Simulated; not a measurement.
An input for the program (ZrO2 (P4_2/nmc)):

```yaml
crystal:
  lattice:
    - [3.5961, 0.0, 0.0]
    - [0.0, 3.5961, 0.0]
    - [0.0, 0.0, 5.177]
  atoms:
    - { symbol: Zr, position: [0.0, 0.0, 0.0] }
    - { symbol: Zr, position: [0.5, 0.5, 0.5] }
    - { symbol: O, position: [0.0, 0.5, 0.203] }
    - { symbol: O, position: [0.0, 0.5, 0.703] }
    - { symbol: O, position: [0.5, 0.0, 0.297] }
    - { symbol: O, position: [0.5, 0.0, 0.797] }
kpoints:
  mp_grid: { grid: [4, 4, 4] }
  band_path:
    path:
      - [0.0, 0.0, 0.0]
      - [0.0, 0.5, 0.0]
      - [0.5, 0.5, 0.0]
      - [0.0, 0.0, 0.5]
      - [0.0, 0.5, 0.5]
      - [0.5, 0.5, 0.5]
      - [0.2, 0.2, 0.0]
    npoints: 1
hamiltonian:
  xc: hse06
  pseudopotentials: { kind: paw_fr, paw: { folder: soft_1 } }
scf:
  occupations: { method: fixed }
  n_extra_bands: 12
magnetization:
  noncollinear: true
  spin_orbit: true
output:
  eigenvalues: true
```

```sh
dft run input.yaml --threads 4 --pin off --max-ram 138240MiB --backend cuda --events-out ev --progress --plain --runs-dir out --devices 1 --max-vram 26GiB
```

Estimate wall time and host memory on 1 × NVIDIA H100 80GB HBM3 (shared by 3 runs) with 4 threads of AMD EPYC 7R13 (Zen 3), shared host.

It took 38 s; on shared hardware allow 19 s to 76 s. Peak host memory was 1.8 GiB. The sizes that set the cost: 1297 plane waves a state, 18 irreducible k points and 14 SCF cycles.

Exact exchange couples every pair of k points and filled bands, so it costs far more than a semilocal run.

[Paths, hosts, dates, memory and timing lines, banners, echoed tables and standing remarks are left out of the program output.]

[Logs are printed without paths, hosts, clocks, repeated set-up lines and the standing remarks that a program may print on its own settings, such as how far it seeks lower states.]

[Runs of the session that timed out or met a known fault of the program may be left out.]

[Cells called generated may have been cut or substituted from an entry of the Crystallography Open Database or the Materials Project.]

[Hosts, paths, dates, database ids (printed as entryN), source tags and the programs' standing remarks are cut or masked in the printed files.]
